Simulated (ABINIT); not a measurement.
Two runs on BaZrSe3 (P1).

The structure is triclinic, space group P1 (No. 1). The conventional cell has a = 5.287 Å, b = 5.296 Å, c = 5.309 Å, α = 89.89°, β = 89.91°, γ = 89.96°. Nearest to Ba lie 12 Se at 3.63 to 3.88 Å. Nearest to Zr lie 6 Se at 2.57 to 2.75 Å. Se has 2 Zr at 2.61 to 2.70 Å and 4 Ba at 3.69 to 3.80 Å nearest. Nearest to Se lie 2 Zr at 2.62 to 2.69 Å and 4 Ba at 3.63 to 3.88 Å. Nearest to Se lie 2 Zr at 2.57 to 2.75 Å and 4 Ba at 3.71 to 3.77 Å. Farther neighbours and most contacts between anions are not listed.

```cif
data_structure
_symmetry_space_group_name_H-M 'P 1'
_symmetry_Int_Tables_number 1
_cell_length_a 5.2874
_cell_length_b 5.2964
_cell_length_c 5.3095
_cell_angle_alpha 89.891
_cell_angle_beta 89.914
_cell_angle_gamma 89.961
_cell_volume 148.69
loop_
_atom_site_label
_atom_site_type_symbol
_atom_site_fract_x
_atom_site_fract_y
_atom_site_fract_z
_atom_site_occupancy
Ba1 Ba 0.99864 0.99848 0.99867 1
Zr2 Zr 0.47658 0.49007 0.47673 1
Se3 Se 0.48832 0.99851 0.50269 1
Se4 Se 0.98384 0.51164 0.51854 1
Se5 Se 0.49261 0.50131 0.99337 1
```

The cell and positions are those that the Materials Project relaxed with its own functionals (PBE, PBE+U or r2SCAN), kept fixed. Spin-orbit coupling is left out unless a run names it.

The first (ABINIT, G0W0 on PBEsol, norm-conserving files, 2×2×2 mesh, 184 bands, screening to 106.1 eV, Godby-Needs plasmon pole) moved the gap on the mesh from 0.16 eV to 0.77 eV.

Question: What gap does the second give (ABINIT, evGW on PBEsol, norm-conserving files, 2×2×2 mesh, 184 bands, screening to 106.1 eV, Godby-Needs plasmon pole, carried to self-consistency)?

1.04 eV, that is +0.27 eV from the first. Updating W too weakens the screening and widens the gap further.

The 2×2×2 mesh is coarse for this cell, which bears on the long-range parts of exchange and screening.

In the updated screening the q = 0 part is built from Kohn-Sham bands under a rigid shift, the other q from the quasiparticle levels.

Measured cost of this study's runs, whether or not they are used above (ABINIT, PBEsol, BaZrSe3, 5 atoms, cutoff 48 Ha), all on 8 MPI ranks of Arm Neoverse N1, shared host:

| run | k-mesh | bands | screening cutoff | frequencies | runs | wall time |
| --- | --- | --- | --- | --- | --- | --- |
| SCF | 4×4×4 | – | – | – | 1 | 6.2 min |
| states at fixed density | 2×2×2 | 202 | – | – | 1 | 4.5 min |
| screening | 2×2×2 | 184 | 3.9 Ha | plasmon pole | 1 | 4.6 min |
| G0W0 self-energy | 2×2×2 | 184 | 3.9 Ha | plasmon pole | 1 | 30 s |
| screening, one cycle | 2×2×2 | 184 | 3.9 Ha | plasmon pole | 6 | 1.8 to 2.7 min each |
| evGW self-energy, one cycle | 2×2×2 | 184 | 3.9 Ha | plasmon pole | 3 | 4.6 to 4.8 min each |

Each time is that of one step. Some steps read the files of earlier runs, which need not all be listed here.

[Paths, hosts, dates, memory and timing lines, banners, echoed tables and standing remarks are left out of the program output.]

[Logs are printed without paths, hosts, clocks, repeated set-up lines and the standing remarks that a program may print on its own settings, such as how far it seeks lower states.]

[Runs of the session that timed out or met a known fault of the program may be left out.]

[Hosts, paths, dates, database ids (printed as entryN), source tags and the programs' standing remarks are cut or masked in the printed files.]

[G0W0 gaps are taken among the corrected bands and points alone; a level outside them can change the order at an edge.]

[Where the unnamed code stands beside ABINIT at settings called matched, ABINIT's density can come from a denser mesh and the files from another edition; pairs whose starting gaps differed by over 0.03 eV were left out, so agreement reads better than it is.]
